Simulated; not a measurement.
# Ni_B (0) in a 54-atom cell of BP (F-43m), part 2 of 2

Aim: the structure, spin and electronic states of Ni_B in BP (F-43m) with charge 0. The model is a cell of 54 host atoms with 1 B taken out and 1 Ni put in.

Plane-wave PAW DFT, r2SCAN; relaxation and single points of a defect supercell.

So far: The starting structure; Relaxing the atoms, r2SCAN.

## (2) Relaxing the atoms, r2SCAN (continued)

Level of this step: plane-wave PAW DFT, r2SCAN; relaxation of all atoms of a defect supercell; PAW set soft_1.

Relaxation path:

| step | energy less that of the first step (eV) | largest force component (eV/Å) |
| --- | --- | --- |
| 1 | 0.0000 | 3.8556 |
| 2 | -2.0286 | 1.1071 |
| 3 | -2.4562 | 0.0450 |
| 4 | -2.4562 | 0.0461 |
| 5 | -2.4568 | 0.0185 |

The atoms that moved most (Å, from the sites as typed, ahead of the random displacement, the mean shift of all atoms taken out):

| atom | dx | dy | dz | length |
| --- | --- | --- | --- | --- |
| P22 | -0.086 | -0.085 | -0.086 | 0.148 |
| P28 | 0.081 | -0.080 | 0.081 | 0.139 |
| P24 | 0.081 | 0.081 | -0.080 | 0.139 |
| P40 | -0.079 | 0.080 | 0.080 | 0.138 |
| B41 | -0.016 | 0.001 | -0.016 | 0.023 |
| B29 | 0.001 | -0.016 | -0.016 | 0.023 |
| B45 | -0.016 | -0.016 | 0.001 | 0.023 |
| B51 | 0.001 | -0.015 | 0.016 | 0.022 |

The largest force component ends at 0.0185 eV/Å, within the tolerance of 0.02 eV/Å. The energy fell by 2.46 eV, counted from the randomly displaced start.

Neighbours of Ni47 at the end:

| atom | distance (Å) |
| --- | --- |
| P22 | 2.103 |
| P28 | 2.106 |
| P24 | 2.106 |
| P40 | 2.107 |
| B29 | 3.222 |
| B45 | 3.223 |
| B41 | 3.224 |
| B35 | 3.228 |
| B25 | 3.229 |
| B51 | 3.229 |
| B37 | 3.230 |
| B9 | 3.230 |
| B5 | 3.231 |
| B53 | 3.236 |
| B43 | 3.236 |
| B11 | 3.237 |

## (3) Levels and charges at this geometry

This run also reports how far each state near the gap is spread, and the spin density at the nuclei.

The input, q0_M3.point/input.yaml:

```yaml
crystal:
  checkpoint: "../q0_M3.relax.run"
  host: checkpoint
basis:
  ecutwfc: 500
  xc_grid: 2
hamiltonian:
  xc: r2scan
  pseudopotentials: { kind: paw, paw: { folder: soft_1 } }
kpoints:
  mp_grid: { grid: [2, 2, 2], shift: [0.5, 0.5, 0.5] }
magnetization:
  spin_polarized: true
  initial_magnetization: 3
  spin_locking: { lock_magnetization: hard }
scf:
  occupations: { method: fixed }
  max_iter: 100
output:
  forces: true
  eigenvalues: true
  charged_corrections:
    epsilon: 9.31
    static_epsilon: 9.42
    defect_position: [0.666667, 0.333333, 0.666667]
  eigenstates: { localisation: true }
  populations: true
  efg: {}
checkpoint:
  read: "../q0_M3.relax.run"
  write: "../q0_M3.point.run"
  compress: false
  write_wavefunctions: false
  write_every: 100000
```

Command:

```
dft run input.yaml --threads 4 --pin off --max-ram 7536MiB --backend cpu --events-out ev --progress --plain --runs-dir out
```

Numbers of over 12 decimals in the logs are rounded to 6 here.

The log of the run:

```text
[...]
crystal.checkpoint: the structure is that of <dir>, a `relax` run, at its step 5: its result, under r2scan at a charge of 0 e; 54 atoms read, 1 with a starting moment; crystal.structure_sha256 for this input is
[...]
Crystal: 54 atoms, lattice volume = 630.129 Å³
Basis set: ecut = 500 eV, 16049 PW (Γ), exchange–correlation on 144×144×144 points (8 copies of the dense FFT grid, shifted against one another)
Bands: 171, of which v1, the nominal top of the filled ones, is band 116 counted from 1 (115 counted from 0)
Symmetry: 1 space group operations
[...]
k-points: 4 of 8 (time reversal used)
[...]
Stability of the state it starts from, as read at its close in the collinear treatment: not read, because the mixer in use, unlike msr1, does not test its closes by its own steps (another_mixer); its run was given moments
Starting moments: Σ|m| = 3 μB on 1 of 54 sites; this step starts from the density that it was given
[...]
SCF iter   1: F=—  HF=-30436.484581 eV  |F-HF|=—  |Δ(HF+E_count)|=         —  Δρ=1.14e-6 (↑1.11e-6 ↓1.14e-6)  dr2=2.25e-8  dr2_τ=1.46e-10  dr2_m=1.95e-11  M=3.000 μB ∫|m|=3.052 μB  β_m=1.20  ethr=3.08e-11  ⟨swp⟩=3.2  Hψ=3236  notcnv=0
[...]
SCF iter   2: F=-30436.484581 eV  HF=-30436.484581 eV  |F-HF|=6.68e-9  |Δ(HF+E_count)|=   5.34e-9  Δρ=8.69e-7 (↑8.43e-7 ↓8.69e-7)  dr2=1.29e-8  dr2_τ=8.44e-11  dr2_m=1.53e-11  M=3.000 μB ∫|m|=3.052 μB  ethr=9.74e-12  ⟨swp⟩=2.5  Hψ=2332  notcnv=0
SCF 1 converged in 2 iterations: F = -30436.484581 eV  dr2 = 1.29e-8
[...]
this state was not tested for a lower state beside it, because the mixer in use, unlike msr1, does not test its closes by its own steps (another_mixer; see scf.mixing.algorithm and scf.lower_state_search)
SCF converged after 2 iterations
Magnetization: 3.0000 μB (117.0000 up, 114.0000 down)
Absolute magnetization: 3.0530 μB (∫|ρ↑−ρ↓|, with the PAW one-centre terms)
[...]
Per-site moments (μB) at R_I (Å): [(0.000895102, 0.809410), (0.024081, 0.801716), (0.000756409, 0.809379), [... 51 left out ...]
Free energy (F): -30436.484581 eV
[...]
Internal energy: -30436.484581 eV  (E = F + TS)
E sigma→0 (E₀):  -30436.484581 eV
Fermi energy:    9.834129 (↑ 9.968710, ↓ 8.905574) eV
[...]
--- Forces (eV/Å), atoms counted from 1 ---
  atom   1  B     -0.00060108    -0.00158467    -0.00113201
  atom   2  P     -0.00012379     0.00184057    -0.00186136
  [... 2 atoms left out ...]
  atom   5  B      0.00058659     0.00251703     0.00315470
  [... 3 atoms left out ...]
  atom   9  B     -0.00089487     0.00116815     0.00283506
  [... 1 atom left out ...]
  atom  11  B      0.00176346     0.00079045     0.00205431
  [... 10 atoms left out ...]
  atom  22  P      0.00585996    -0.00163459     0.00387503
  [... 1 atom left out ...]
  atom  24  P      0.00028393    -0.00261355     0.00514570
  [... 3 atoms left out ...]
  atom  28  P      0.00331756     0.00357535     0.00214387
  [... 8 atoms left out ...]
  atom  37  B      0.00512849     0.00273787    -0.00131498
  [... 2 atoms left out ...]
  atom  40  P      0.00503958    -0.00076270    -0.00042983
  atom  41  B      0.00081837     0.00007877    -0.00019043
  [... 5 atoms left out ...]
  atom  47  Ni    -0.01860879    -0.00152793    -0.00795649
  [... 7 atoms left out ...]
  max |Σ_I F_I| component: 3.05e-3 eV/Å
--- PAW observables at the nuclei: V_zz in 10²¹ V/m², potentials from the cell's mean, atoms counted from 1 ---
  [... 8 lines on atoms farther from the defect left out ...]
  atom   5  B  V_zz =    +0.081385   η = 0.6265   by run symmetry: allowed
            electrostatic potential = -326.108003 V   contact ρ = 485.109571 e/Å³   contact ρ_s (e/Å³): all electrons +0.048792, valence +0.063826
  [... 6 lines on atoms farther from the defect left out ...]
  atom   9  B  V_zz =    +0.081906   η = 0.6298   by run symmetry: allowed
[...]
atom  11  B  V_zz =    -0.020335   η = 0.1723   by run symmetry: allowed
[...]
atom  22  P  V_zz =    -2.015100   η = 0.0016   by run symmetry: allowed
[...]
atom  24  P  V_zz =    -2.395269   η = 0.1123   by run symmetry: allowed
[...]
atom  28  P  V_zz =    -2.398016   η = 0.1137   by run symmetry: allowed
[...]
atom  37  B  V_zz =    +0.081125   η = 0.6206   by run symmetry: allowed
[...]
atom  40  P  V_zz =    -2.397817   η = 0.1123   by run symmetry: allowed
[...]
atom  41  B  V_zz =    -0.035610   η = 0.7389   by run symmetry: allowed
[...]
atom  47  Ni V_zz =    +0.132805   η = 0.0259   by run symmetry: allowed
[...]
--- Band table (eV; the first three rows and the last of 8) ---
[...]
[... further k-points left out ...]
--- Löwdin populations: 54 sites ---
  site symbol       q [e]    m [muB]
     0      B      3.6345     0.0014
     1      P      4.2773     0.0467
  [... 2 atoms left out ...]
     4      B      3.6467     0.0233
  [... 3 atoms left out ...]
     8      B      3.6467     0.0233
  [... 1 atom left out ...]
    10      B      3.6460     0.0268
  [... 10 atoms left out ...]
    21      P      4.5571     0.3277
  [... 1 atom left out ...]
    23      P      4.5630     0.3240
  [... 3 atoms left out ...]
    27      P      4.5630     0.3240
  [... 8 atoms left out ...]
    36      B      3.6467     0.0233
  [... 2 atoms left out ...]
    39      P      4.5632     0.3238
    40      B      3.6461     0.0267
  [... 5 atoms left out ...]
    46     Ni     17.3915     0.8383
  [... 7 atoms left out ...]
  spilling = 0.008763 (of n_electrons = 231.000000)
```

Run time: 67 s. Hardware: 4 threads of Arm Neoverse V1, shared host; peak memory 3.1 GiB.

States next to the filling edge at the first k-point, on the run's own zero (eigenstates.tsv). The participation number counts the atoms that a state is spread over, of 54; bands count from 0.

| spin | band | energy (eV) | occupation | participation | largest share on | share |
| --- | --- | --- | --- | --- | --- | --- |
| down | 108 | 7.866 | 1.00 | 45.8 | B35 | 0.03 |
| down | 109 | 8.181 | 1.00 | 43.4 | Ni47 | 0.06 |
| down | 110 | 8.181 | 1.00 | 43.5 | Ni47 | 0.06 |
| down | 111 | 8.252 | 1.00 | 46.2 | Ni47 | 0.04 |
| down | 112 | 8.905 | 1.00 | 44.0 | Ni47 | 0.05 |
| down | 113 | 8.906 | 1.00 | 44.0 | Ni47 | 0.05 |
| down | 114 | 10.114 | 0.00 | 6.2 | Ni47 | 0.35 |
| down | 115 | 10.705 | 0.00 | 7.2 | Ni47 | 0.31 |
| down | 116 | 10.707 | 0.00 | 7.2 | Ni47 | 0.31 |
| down | 117 | 11.350 | 0.00 | 52.1 | P50 | 0.03 |
| down | 118 | 11.351 | 0.00 | 52.1 | P18 | 0.03 |
| up | 111 | 8.150 | 1.00 | 42.8 | P48 | 0.04 |
| up | 112 | 8.761 | 1.00 | 40.6 | Ni47 | 0.05 |
| up | 113 | 8.762 | 1.00 | 40.6 | Ni47 | 0.05 |
| up | 114 | 9.334 | 1.00 | 9.4 | Ni47 | 0.24 |
| up | 115 | 9.968 | 1.00 | 12.0 | Ni47 | 0.20 |
| up | 116 | 9.969 | 1.00 | 12.0 | Ni47 | 0.20 |
| up | 117 | 11.305 | 0.00 | 52.2 | P14 | 0.03 |
| up | 118 | 11.313 | 0.00 | 52.1 | P50 | 0.03 |
| up | 119 | 11.313 | 0.00 | 52.1 | P18 | 0.02 |
| up | 120 | 11.596 | 0.00 | 47.2 | P6 | 0.03 |
| up | 121 | 11.596 | 0.00 | 47.2 | P10 | 0.03 |

Under r2SCAN at the first k-point of a 2×2×2 shifted mesh, the highest filled state is spin up, spread over 12 of 54 atoms, and the lowest empty one, 0.15 eV above it, is spin down, spread over 6 of 54 atoms.

Löwdin populations of the atoms near the centre, and their excess over far atoms of the same element, which can also hold differences between inequivalent host sites (the log counts sites from 0):

| atom | distance from the centre (Å) | electrons | excess |
| --- | --- | --- | --- |
| Ni47 | 0.01 | 17.392 | - |
| P40 | 2.10 | 4.563 | 0.275 |
| P24 | 2.10 | 4.563 | 0.274 |
| P28 | 2.11 | 4.563 | 0.274 |
| P22 | 2.11 | 4.557 | 0.268 |
| B5 | 3.23 | 3.647 | 0.012 |
| B9 | 3.23 | 3.647 | 0.012 |
| B11 | 3.23 | 3.646 | 0.012 |

The largest moments in the atoms' spheres: Ni47 0.90, P22 0.09, P28 0.09, P24 0.09, P40 0.09, P34 0.03 μB.

Isotropic hyperfine couplings from the contact spin densities (Fermi contact term with core polarisation, no dipolar part), the largest:

| atom | isotope | distance from the centre (Å) | contact spin density (e/Å³) | A (MHz) |
| --- | --- | --- | --- | --- |
| P22 | 31P | 2.11 | 0.845 | 75.6 |
| P40 | 31P | 2.10 | 0.822 | 73.6 |
| P24 | 31P | 2.10 | 0.819 | 73.3 |
| P28 | 31P | 2.11 | 0.818 | 73.2 |
| P34 | 31P | 4.94 | 0.499 | 44.6 |
| P20 | 31P | 4.94 | 0.499 | 44.6 |
| P4 | 31P | 4.94 | 0.499 | 44.6 |
| P32 | 31P | 4.94 | 0.485 | 43.4 |
| P16 | 31P | 4.94 | 0.485 | 43.4 |
| P2 | 31P | 4.94 | 0.485 | 43.4 |

From the caveats of place-levels on the r2SCAN run of this state at a 2×2×2 shifted mesh, each cut to its opening words:

- charge 0 (3 μB): flagged: stability check not made

## (4) Outcome

| Item | Value |
| --- | --- |
| charge | 0 |
| total moment | 3.00 μB, locked in the input |
| energy over the lowest state of this charge, uncorrected | 0.20 eV |
| energy gained in the first finished relaxation of this state as set up | 2.46 eV, from the randomly displaced start |
| largest displacement from the ideal sites | 0.15 Å |
| neighbours of Ni47 | P 2.10, P 2.11, P 2.11, P 2.11, B 3.22, B 3.22, B 3.22, B 3.23, B 3.23, B 3.23, B 3.23, B 3.23, B 3.23, B 3.24 Å |
| move of Ni47 off its site | 0.01 Å |
| highest filled state at the first k-point | spin up, spread over 12 of 54 atoms |
| lowest empty state at the first k-point | 0.15 eV above it, spin down, spread over 6 of 54 atoms |
| largest contact hyperfine coupling | 76 MHz (31P, P22) |

At charge 0 the cell relaxes by 2.46 eV from its start (a figure that depends in part on that start) in its first finished relaxation; after the last one (r2SCAN) atoms stand up to 0.15 Å from the ideal sites; at the first k-point the highest filled state is spread over 12 of 54 atoms and the lowest empty one lies 0.15 eV above it. place-levels (r2SCAN) holds charge 0 at 1 μB (lowest) and 3 μB (0.20 eV over the lowest), and puts (+1/0) at 0.31 eV and (0/−1) at 0.93 eV above the valence top, with a gap of 1.41 eV. Another run of this charge, with another spin or start, lies 0.20 eV lower under r2SCAN at a 2×2×2 shifted mesh, so this is not the ground state. The energy fell by 2.457 eV from the randomly displaced start; against the sites as typed, P22 ends farthest off, by 0.15 Å, once the mean shift is taken out. Keep in mind: r2SCAN makes the gap too small and tends to spread out bound carriers.

[Logs are printed without paths, hosts, clocks, repeated set-up lines and the standing remarks that a program may print on its own settings, such as how far it seeks lower states.]

[Hosts, paths, dates, database ids (printed as entryN), source tags and the programs' standing remarks are cut or masked in the printed files.]

[A defect's name tells the site on which it was built; relaxed atoms can leave that site.]

[For some hosts the program warned that the k-mesh of the response run may be too coarse for force constants and the static dielectric constant; such warnings are not shown here.]
